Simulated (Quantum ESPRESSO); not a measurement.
## Re (Rhenium): phonons by level of theory

Aim: how far do the phonons of Re (Rhenium) hang on the functional and the potentials?

Program: Quantum ESPRESSO 7.5. Level of theory: DFT LDA, scalar-relativistic, plane waves, PseudoDojo norm-conserving pseudopotentials. Results are calculated unless marked as measured.

## (1) Set-up

It takes space group P6_3/mmc (No. 194, hexagonal). Conventional cell: a = 2.761 Å, b = 2.761 Å, c = 4.458 Å, α = 90.00°, β = 90.00°, γ = 120.00°. Nearest to Re lie 12 Re at 2.74 to 2.76 Å.

Structure file:

```cif
data_structure
_symmetry_space_group_name_H-M 'P 1'
_symmetry_Int_Tables_number 1
_cell_length_a 2.7608
_cell_length_b 2.7608
_cell_length_c 4.4582
_cell_angle_alpha 90.000
_cell_angle_beta 90.000
_cell_angle_gamma 120.000
_cell_volume 29.43
loop_
_atom_site_label
_atom_site_type_symbol
_atom_site_fract_x
_atom_site_fract_y
_atom_site_fract_z
_atom_site_occupancy
Re1 Re 0.33333 0.66667 0.25000 1
Re2 Re 0.66667 0.33333 0.75000 1
```

## (2) A probe with smearing

A cheap run with smearing and empty bands tells whether the crystal has a gap, which decides between fixed occupations and smearing later on.

The input, probe.in:

```
 &control
    calculation='scf',
    prefix='x',
    outdir='./tmp',
    pseudo_dir='./pseudo',
    tprnfor=.true.,
    tstress=.true.,
    verbosity='high',
 /
 &system
    ibrav=0,
    nat=2,
    ntyp=1,
    ecutwfc=72.0,
    occupations='smearing',
    smearing='gaussian',
    degauss=0.01,
 /
 &electrons
    conv_thr=1.0d-07,
    mixing_beta=0.7,
    electron_maxstep=100,
 /
ATOMIC_SPECIES
 Re    186.2070  Re.upf
CELL_PARAMETERS angstrom
     2.760800000    0.000000000    0.000000000
    -1.380400000    2.390922930    0.000000000
     0.000000000    0.000000000    4.458200000
ATOMIC_POSITIONS crystal
 Re     0.333333330   0.666666670   0.250000000
 Re     0.666666670   0.333333330   0.750000000
K_POINTS automatic
 9 9 4 0 0 0
```

Run with:

```sh
$ OMP_NUM_THREADS=1 mpirun -n 8 pw.x -nk 8 -in probe.in > probe.out
```

Log:

```text
[banners, grids, parts of the stress and lines that vanish by symmetry left out]
Program PWSCF v.7.5
     Message from routine setup:
     using ibrav=0 with symmetry is DISCOURAGED, use correct ibrav instead
[...]
kinetic-energy cutoff     =      72.0000  Ry
     charge density cutoff     =     288.0000  Ry
     scf convergence threshold =      1.0E-07
[...]
Exchange-correlation= SLA  PW   NOGX NOGC
                           (   1   4   0   0   0   0   0)
[...]
24 Sym. Ops., with inversion, found (12 have fractional translation)
[...]
(     0          1          0      )
                  (     0          0          1      )
[...]
(  0.0000000  1.0000000  0.0000000 )
                  (  0.0000000  0.0000000  1.0000000 )
[...]
(     0         -1          0      )       (  0.0000000 )
[...]
(  0.0000000  0.0000000  1.0000000 )
[...]
(    -1          0          0      )
                  (     0          0          1      )
[...]
( -0.8660254 -0.5000000  0.0000000 )
                  (  0.0000000  0.0000000  1.0000000 )
[...]
number of k points=    36  Gaussian smearing, width (Ry)=  0.0100
[...]
End of self-consistent calculation
[...]
the Fermi energy is    23.8255 ev
!    total energy              =    -347.50021174 Ry
[...]
convergence has been achieved in   6 iterations
[...]
atom    1 type  1   force =     0.00000000    0.00000000    0.00000000
     atom    2 type  1   force =     0.00000000    0.00000000    0.00000000
[...]
Total force =     0.000000     Total SCF correction =     0.000000
[...]
total   stress  (Ry/bohr**3)                   (kbar)     P=     -108.08
[...]
XML data file, charge density, pseudopotentials, collected wavefunctions

   JOB DONE.
```

Elapsed: 2.7 s, on 8 MPI ranks of Arm Neoverse V2, shared host.

This step gave:

```yaml
volume_per_atom: 14.71 Å³
pressure: -10.81 GPa
gap_on_the_k_mesh: 0 eV
```

No gap opens on this mesh, so smearing is kept; the start stands at -11 GPa.

## (3) Relaxation

The relaxation runs at a cutoff a fifth above that of the response, since stress converges more slowly with the basis than frequencies do. Forces and stress are brought to rest with tight thresholds.

The input, relax.in:

```
 &control
    calculation='vc-relax',
    prefix='x',
    outdir='./tmp',
    pseudo_dir='./pseudo',
    tprnfor=.true.,
    tstress=.true.,
    forc_conv_thr=2.0d-05,
    etot_conv_thr=1.0d-07,
    nstep=40,
 /
 &system
    ibrav=0,
    nat=2,
    ntyp=1,
    ecutwfc=86,
    occupations='smearing',
    smearing='mv',
    degauss=0.02,
 /
 &electrons
    conv_thr=1.0d-11,
    mixing_beta=0.7,
    electron_maxstep=100,
 /
 &ions
 /
 &cell
    press_conv_thr=0.2,
 /
ATOMIC_SPECIES
 Re    186.2070  Re.upf
CELL_PARAMETERS angstrom
     2.760800000    0.000000000    0.000000000
    -1.380400000    2.390922930    0.000000000
     0.000000000    0.000000000    4.458200000
ATOMIC_POSITIONS crystal
 Re     0.333333330   0.666666670   0.250000000
 Re     0.666666670   0.333333330   0.750000000
K_POINTS automatic
 15 15 8 0 0 0
```

Run with:

```sh
$ OMP_NUM_THREADS=1 mpirun -n 8 pw.x -nk 8 -in relax.in > relax.out
```

Log:

```text
[banners, grids, parts of the stress and lines that vanish by symmetry left out]
[banner, memory and clock lines left out]
Program PWSCF v.7.5

[...]
kinetic-energy cutoff     =      86.0000  Ry
     charge density cutoff     =     344.0000  Ry
     scf convergence threshold =      1.0E-11
[...]
energy convergence thresh.=      1.0E-07
     force convergence thresh. =      2.0E-05
     press convergence thresh. =      2.0E-01
     Exchange-correlation= SLA  PW   NOGX NOGC
                           (   1   4   0   0   0   0   0)
[...]
24 Sym. Ops., with inversion, found (12 have fractional translation)
[...]
number of k points=   135  Marzari-Vanderbilt smearing, width (Ry)=  0.0200
[...]
End of self-consistent calculation
[...]
the Fermi energy is    23.7774 ev
!    total energy              =    -347.49978468 Ry
[...]
convergence has been achieved in   9 iterations
[...]
atom    1 type  1   force =     0.00000000    0.00000000    0.00000000
     atom    2 type  1   force =     0.00000000    0.00000000    0.00000000
     Total force =     0.000000     Total SCF correction =     0.000000
[...]
total   stress  (Ry/bohr**3)                   (kbar)     P=     -107.77
[...]
number of bfgs steps    =   0
[...]
CELL_PARAMETERS (angstrom)
[...]
ATOMIC_POSITIONS (crystal)
Re               0.3333333300        0.6666666700        0.2500000000
Re               0.6666666700        0.3333333300        0.7500000000
[...]
New effective cutoffs (rho, wfc):  356.44   89.25
[...]
End of self-consistent calculation
[...]
the Fermi energy is    25.3728 ev
!    total energy              =    -347.49983021 Ry
[...]
convergence has been achieved in   7 iterations
[...]
atom    1 type  1   force =     0.00000000    0.00000000    0.00000000
     atom    2 type  1   force =    -0.00000000   -0.00000000    0.00000000
     Total force =     0.000000     Total SCF correction =     0.000000
[...]
total   stress  (Ry/bohr**3)                   (kbar)     P=      117.70
[...]
number of bfgs steps    =   1
[...]
CELL_PARAMETERS (angstrom)
[...]
ATOMIC_POSITIONS (crystal)
Re               0.3333333300        0.6666666700        0.2500000000
Re               0.6666666700        0.3333333300        0.7500000000
[...]
New effective cutoffs (rho, wfc):  349.96   87.61
[...]
End of self-consistent calculation
[...]
the Fermi energy is    24.5657 ev
!    total energy              =    -347.50185807 Ry
[...]
convergence has been achieved in   7 iterations
[...]
atom    1 type  1   force =     0.00000000    0.00000000    0.00000000
     atom    2 type  1   force =    -0.00000000   -0.00000000    0.00000000
     Total force =     0.000000     Total SCF correction =     0.000000
[...]
total   stress  (Ry/bohr**3)                   (kbar)     P=       -1.73
[...]
number of bfgs steps    =   1
[...]
CELL_PARAMETERS (angstrom)
[...]
ATOMIC_POSITIONS (crystal)
[...]
New effective cutoffs (rho, wfc):  350.05   87.65
[...]
End of self-consistent calculation
[...]
the Fermi energy is    24.5789 ev
!    total energy              =    -347.50185886 Ry
[...]
convergence has been achieved in   7 iterations
[...]
atom    1 type  1   force =    -0.00000000   -0.00000000   -0.00000000
     atom    2 type  1   force =     0.00000000    0.00000000    0.00000000
     Total force =     0.000000     Total SCF correction =     0.000000
[...]
total   stress  (Ry/bohr**3)                   (kbar)     P=        0.09
[...]
number of bfgs steps    =   2
[...]
CELL_PARAMETERS (angstrom)
[...]
ATOMIC_POSITIONS (crystal)
[...]
New effective cutoffs (rho, wfc):  350.06   87.66
[...]
End of self-consistent calculation
[...]
the Fermi energy is    24.5784 ev
!    total energy              =    -347.50185888 Ry
[...]
convergence has been achieved in   5 iterations
[...]
atom    1 type  1   force =    -0.00000000   -0.00000000   -0.00000000
     atom    2 type  1   force =     0.00000000   -0.00000000   -0.00000000
     Total force =     0.000000     Total SCF correction =     0.000000
[...]
total   stress  (Ry/bohr**3)                   (kbar)     P=        0.02
[...]
bfgs converged in   5 scf cycles and   3 bfgs steps
[...]
End of BFGS Geometry Optimization
     Final enthalpy           =    -347.5018588751 Ry
     File ./tmp/x.bfgs deleted, as requested
[...]
CELL_PARAMETERS (angstrom)
[...]
ATOMIC_POSITIONS (crystal)
Re               0.3333333300        0.6666666700        0.2500000000
Re               0.6666666700        0.3333333300        0.7500000000
[...]
Final scf calculation at the relaxed structure.
[...]
kinetic-energy cutoff     =      86.0000  Ry
     charge density cutoff     =     344.0000  Ry
     scf convergence threshold =      1.0E-13
[...]
press convergence thresh. =      2.0E-01
     Exchange-correlation= SLA  PW   NOGX NOGC
                           (   1   4   0   0   0   0   0)
[...]
24 Sym. Ops., with inversion, found (12 have fractional translation)
[...]
number of k points=   135  Marzari-Vanderbilt smearing, width (Ry)=  0.0200
[...]
End of self-consistent calculation
[...]
the Fermi energy is    24.5784 ev
!    total energy              =    -347.50185209 Ry
[...]
convergence has been achieved in  10 iterations
[...]
atom    1 type  1   force =     0.00000000   -0.00000000   -0.00000000
     atom    2 type  1   force =     0.00000000    0.00000000    0.00000000
     Total force =     0.000000     Total SCF correction =     0.000000
[...]
total   stress  (Ry/bohr**3)                   (kbar)     P=       -0.04
[...]
XML data file, charge density, pseudopotentials, collected wavefunctions
```

Elapsed: 53 s, on 8 MPI ranks; 7.1 min of CPU time.

Relaxation path:

```tsv
step	energy less that of the first step (eV)	largest force (eV/Å)	pressure (GPa)	volume (Å³)
1	0.0000	0.0000	-10.78	29.43
2	-0.0006	0.0000	11.77	27.84
3	-0.0282	0.0000	-0.17	28.62
4	-0.0282	0.0000	0.01	28.61
5	-0.0282	0.0000	0.00	28.61
6	-0.0281	0.0000	0.00	28.61
```

```tsv
conventional cell, symmetrised	before	after	change
a (Å)	2.761	2.735	-1.0 %
b (Å)	2.761	2.735	-1.0 %
c (Å)	4.458	4.418	-0.9 %
volume (Å³/atom)	14.71	14.30	-2.8 %
```

Final coordinates:

```cif
data_structure
_symmetry_space_group_name_H-M 'P 1'
_symmetry_Int_Tables_number 1
_cell_length_a 2.7345
_cell_length_b 2.7345
_cell_length_c 4.4179
_cell_angle_alpha 90.000
_cell_angle_beta 90.000
_cell_angle_gamma 120.000
_cell_volume 28.61
loop_
_atom_site_label
_atom_site_type_symbol
_atom_site_fract_x
_atom_site_fract_y
_atom_site_fract_z
_atom_site_occupancy
Re1 Re 0.33333 0.66667 0.25000 1
Re2 Re 0.66667 0.33333 0.75000 1
```

The last row of the table of steps is pw.x's closing run on a basis chosen anew for the final cell, so its energy can jump.

This step gave:

- volume per atom: 14.30 Å³
- pressure: -0.004 GPa

The volume changes by -2.8 % from the cell with which this run began.

## (4) Self-consistent run for the response

The response is built on this ground state, so it is converged far tighter than an energy would need. Smearing stays on, as the first look found no gap above 0.3 eV.

The input, scf.in:

```
 &control
    calculation='scf',
    prefix='x',
    outdir='./tmp',
    pseudo_dir='./pseudo',
    tprnfor=.true.,
    tstress=.true.,
 /
 &system
    ibrav=0,
    nat=2,
    ntyp=1,
    ecutwfc=72.0,
    occupations='smearing',
    smearing='mv',
    degauss=0.02,
 /
 &electrons
    conv_thr=1.0d-12,
    mixing_beta=0.7,
    electron_maxstep=100,
 /
ATOMIC_SPECIES
 Re    186.2070  Re.upf
CELL_PARAMETERS angstrom
     2.734540014    0.000000000    0.000000000
    -1.367270007    2.368181120    0.000000000
     0.000000000    0.000000000    4.417919598
ATOMIC_POSITIONS crystal
 Re     0.333333333   0.666666667   0.250000000
 Re     0.666666667   0.333333333   0.750000000
K_POINTS automatic
 15 15 8 0 0 0
```

Run with:

```sh
$ OMP_NUM_THREADS=1 mpirun -n 8 pw.x -nk 8 -in scf.in > scf.out
```

Log:

```text
[banners, grids, parts of the stress and lines that vanish by symmetry left out]
[banner, memory and clock lines left out]
Program PWSCF v.7.5

[...]
kinetic-energy cutoff     =      72.0000  Ry
     charge density cutoff     =     288.0000  Ry
     scf convergence threshold =      1.0E-12
[...]
Exchange-correlation= SLA  PW   NOGX NOGC
                           (   1   4   0   0   0   0   0)
[...]
24 Sym. Ops., with inversion, found (12 have fractional translation)
[...]
number of k points=   135  Marzari-Vanderbilt smearing, width (Ry)=  0.0200
[...]
End of self-consistent calculation
[...]
the Fermi energy is    24.5787 ev
!    total energy              =    -347.50164631 Ry
[...]
convergence has been achieved in   9 iterations
[...]
atom    1 type  1   force =     0.00000000    0.00000000    0.00000000
     atom    2 type  1   force =    -0.00000000   -0.00000000    0.00000000
     Total force =     0.000000     Total SCF correction =     0.000000
[...]
total   stress  (Ry/bohr**3)                   (kbar)     P=       -0.32
[...]
XML data file, charge density, pseudopotentials, collected wavefunctions
```

Wall time 10 s (8 MPI ranks); 81 s of CPU time.

Numbers from this step:

* pressure: -0.032 GPa

The cell stands at -0.032 GPa, close enough for phonons.

## (5) Linear response at Γ

At q = 0 one unit cell holds all displacements; symmetry groups them into irreducible representations that are solved one by one. With smeared occupations no response to a homogeneous field can be asked.

The input, ph.in:

```
phonons
 &inputph
    prefix='x',
    outdir='./tmp',
    fildyn='g.dyn',
    tr2_ph=1.0d-18,
    alpha_mix(1)=0.4,
    nmix_ph=8,
 /
0.000000000000 0.000000000000 0.000000000000
```

Run with:

```sh
$ OMP_NUM_THREADS=1 mpirun -n 8 ph.x -nk 8 -in ph.in > ph.out
```

Log:

```text
[banners, grids, parts of the stress and lines that vanish by symmetry left out]
[banner, memory and clock lines left out]
Program PHONON v.7.5

     ./tmp/x.save/

     IMPORTANT: XC functional enforced from input :
     Exchange-correlation= PW
                           (   1   4   0   0   0   0   0)
     Any further DFT definition will be discarded
     Please, verify this is what you really want

     G-vector sticks info

     Reading collected, re-writing distributed wavefunctions in ./tmp/

     Number and degeneracy of irreps per q-point
       N         xq(1)         xq(2)         xq(3)   N irreps
       1   0.000000000   0.000000000   0.000000000       4
        1   2   1   2

     Calculation of q =    0.0000000   0.0000000   0.0000000

     phonons

     bravais-lattice index     =            0
     lattice parameter (alat)  =       5.1675  a.u.
     unit-cell volume          =     193.0695 (a.u.)^3
     number of atoms/cell      =            2
     number of atomic types    =            1
     kinetic-energy cut-off    =      72.0000  Ry
     charge density cut-off    =     288.0000  Ry
     convergence threshold     =      1.0E-18
     beta                      =       0.4000
     number of iterations used =            8
     Exchange-correlation= PW
                           (   1   4   0   0   0   0   0)

     celldm(1)=    5.16753  celldm(2)=    0.00000  celldm(3)=    0.00000
     celldm(4)=    0.00000  celldm(5)=    0.00000  celldm(6)=    0.00000

     crystal axes: (cart. coord. in units of alat)
               a(1) = (  1.0000  0.0000  0.0000 )
               a(2) = ( -0.5000  0.8660  0.0000 )
               a(3) = (  0.0000  0.0000  1.6156 )

     reciprocal axes: (cart. coord. in units 2 pi/alat)
               b(1) = (  1.0000  0.5774 -0.0000 )
               b(2) = (  0.0000  1.1547  0.0000 )
               b(3) = (  0.0000 -0.0000  0.6190 )

     Atoms inside the unit cell:

     Cartesian axes

     site n.  atom      mass           positions (alat units)
        1  Re    186.2070   tau(    1) = (   -0.00000    0.57735    0.40390  )
        2  Re    186.2070   tau(    2) = (    0.50000    0.28868    1.21170  )

     Computing dynamical matrix for
                    q = (   0.0000000   0.0000000   0.0000000 )

     25 Sym.Ops. (with q -> -q+G )

     G cutoff =  194.8045  (  15897 G-vectors)     FFT grid: ( 27, 27, 48)

     number of k points=   135  Marzari-Vanderbilt smearing, width (Ry)=  0.0200

     PseudoPot. # 1 for Re read from file:
     ./pseudo/Re.upf
     Pseudo is Norm-conserving + core correction, Zval = 15.0
     Using radial grid of 1346 points,  8 beta functions with:
                l(1) =   0
                l(2) =   0
                l(3) =   1
                l(4) =   1
                l(5) =   2
                l(6) =   2
                l(7) =   3
                l(8) =   3

     Mode symmetry, D_6h(6/mmm) point group:

     Atomic displacements:
     There are    4 irreducible representations

     Representation     1      1 modes -  To be done

     Representation     2      2 modes -  To be done

     Representation     3      1 modes -  To be done

     Representation     4      2 modes -  To be done

     Alpha used in Ewald sum =   2.7000

     Representation #   1 mode #   1

     Self-consistent Calculation
      iter #   1   av.it.:   8.7
      thresh= 1.000E-02 alpha_mix =  0.400 |ddv_scf|^2 =  1.308E-03
      iter #   2   av.it.:   9.7
      thresh= 3.616E-03 alpha_mix =  0.400 |ddv_scf|^2 =  2.704E-04
      iter #   3   av.it.:   9.3
      thresh= 1.644E-03 alpha_mix =  0.400 |ddv_scf|^2 =  1.064E-07
      iter #   4   av.it.:  10.6
      thresh= 3.261E-05 alpha_mix =  0.400 |ddv_scf|^2 =  5.604E-09
      iter #   5   av.it.:  10.5
      thresh= 7.486E-06 alpha_mix =  0.400 |ddv_scf|^2 =  2.256E-10
      iter #   6   av.it.:  11.1
      thresh= 1.502E-06 alpha_mix =  0.400 |ddv_scf|^2 =  1.641E-12
      iter #   7   av.it.:  10.8
      thresh= 1.281E-07 alpha_mix =  0.400 |ddv_scf|^2 =  8.228E-14
      iter #   8   av.it.:  10.9
      thresh= 2.868E-08 alpha_mix =  0.400 |ddv_scf|^2 =  3.046E-15
      iter #   9   av.it.:  10.9
      thresh= 5.519E-09 alpha_mix =  0.400 |ddv_scf|^2 =  2.395E-18
      iter #  10   av.it.:  10.9
      thresh= 1.548E-10 alpha_mix =  0.400 |ddv_scf|^2 =  6.835E-19

     End of self-consistent calculation

     Convergence has been achieved

     Representation #   2 modes #   2   3

     Self-consistent Calculation
      iter #   1   av.it.:   7.9
      thresh= 1.000E-02 alpha_mix =  0.400 |ddv_scf|^2 =  6.223E-06
      iter #   2   av.it.:  10.9
      thresh= 2.495E-04 alpha_mix =  0.400 |ddv_scf|^2 =  5.810E-07
      iter #   3   av.it.:  11.4
      thresh= 7.623E-05 alpha_mix =  0.400 |ddv_scf|^2 =  4.542E-09
      iter #   4   av.it.:  12.5
      thresh= 6.740E-06 alpha_mix =  0.400 |ddv_scf|^2 =  9.391E-11
[...]
End of self-consistent calculation

     Convergence has been achieved

     Representation #   3 mode #   4

     Self-consistent Calculation
[...]
End of self-consistent calculation

     Convergence has been achieved

     Representation #   4 modes #   5   6

     Self-consistent Calculation
[...]
iter #   4   av.it.:  12.3
      thresh= 6.546E-06 alpha_mix =  0.400 |ddv_scf|^2 =  3.673E-11
      iter #   5   av.it.:  12.2
      thresh= 6.061E-07 alpha_mix =  0.400 |ddv_scf|^2 =  2.567E-12
      iter #   6   av.it.:  12.0
      thresh= 1.602E-07 alpha_mix =  0.400 |ddv_scf|^2 =  3.197E-13
      iter #   7   av.it.:  12.0
      thresh= 5.654E-08 alpha_mix =  0.400 |ddv_scf|^2 =  1.367E-15
      iter #   8   av.it.:  12.2
      thresh= 3.698E-09 alpha_mix =  0.400 |ddv_scf|^2 =  5.717E-17
      iter #   9   av.it.:  12.2
      thresh= 7.561E-10 alpha_mix =  0.400 |ddv_scf|^2 =  1.591E-18
      iter #  10   av.it.:  12.6
      thresh= 1.261E-10 alpha_mix =  0.400 |ddv_scf|^2 =  2.686E-21

     End of self-consistent calculation

     Convergence has been achieved

     Number of q in the star =    1
     List of q in the star:
          1   0.000000000   0.000000000   0.000000000

     Diagonalizing the dynamical matrix

     q = (    0.000000000   0.000000000   0.000000000 )

 **************************************************************************
     freq (    1) =       0.007746 [THz] =       0.258370 [cm-1]
     freq (    2) =       0.007746 [THz] =       0.258370 [cm-1]
     freq (    3) =       0.012838 [THz] =       0.428236 [cm-1]
     freq (    4) =       3.219696 [THz] =     107.397487 [cm-1]
     freq (    5) =       3.641768 [THz] =     121.476312 [cm-1]
     freq (    6) =       3.641768 [THz] =     121.476312 [cm-1]
 **************************************************************************

     Mode symmetry, D_6h(6/mmm) point group:

     freq (   1-   2) =          0.3  [cm-1]   --> E_1u            I
     freq (   3-   3) =          0.4  [cm-1]   --> A_2u            I
     freq (   4-   4) =        107.4  [cm-1]   --> B_1g
     freq (   5-   6) =        121.5  [cm-1]   --> E_2g            R
```

Elapsed: 2.5 min, on 8 MPI ranks; 20 min of CPU time.

This step gave:

```yaml
largest_acoustic_frequency_at_the_zone_centre_before_the_sum_rule: 0.43 cm⁻¹
highest_optical_zone_centre_mode_no_lo_to_term: 121.5 cm⁻¹
lowest_optical_zone_centre_mode: 107.4 cm⁻¹
```

The acoustic modes at Γ come out as far as 0.4 cm⁻¹ from zero, where they should vanish, a small numerical error.

(Part 1 of 3 ends here.)

[Host names and launcher messages were left out of these logs when they were recorded.]

[Logs are printed without paths, hosts, clocks, repeated set-up lines and the standing remarks that a program may print on its own settings, such as how far it seeks lower states.]

[Hosts, paths, dates, database ids (printed as entryN), source tags and the programs' standing remarks are cut or masked in the printed files.]
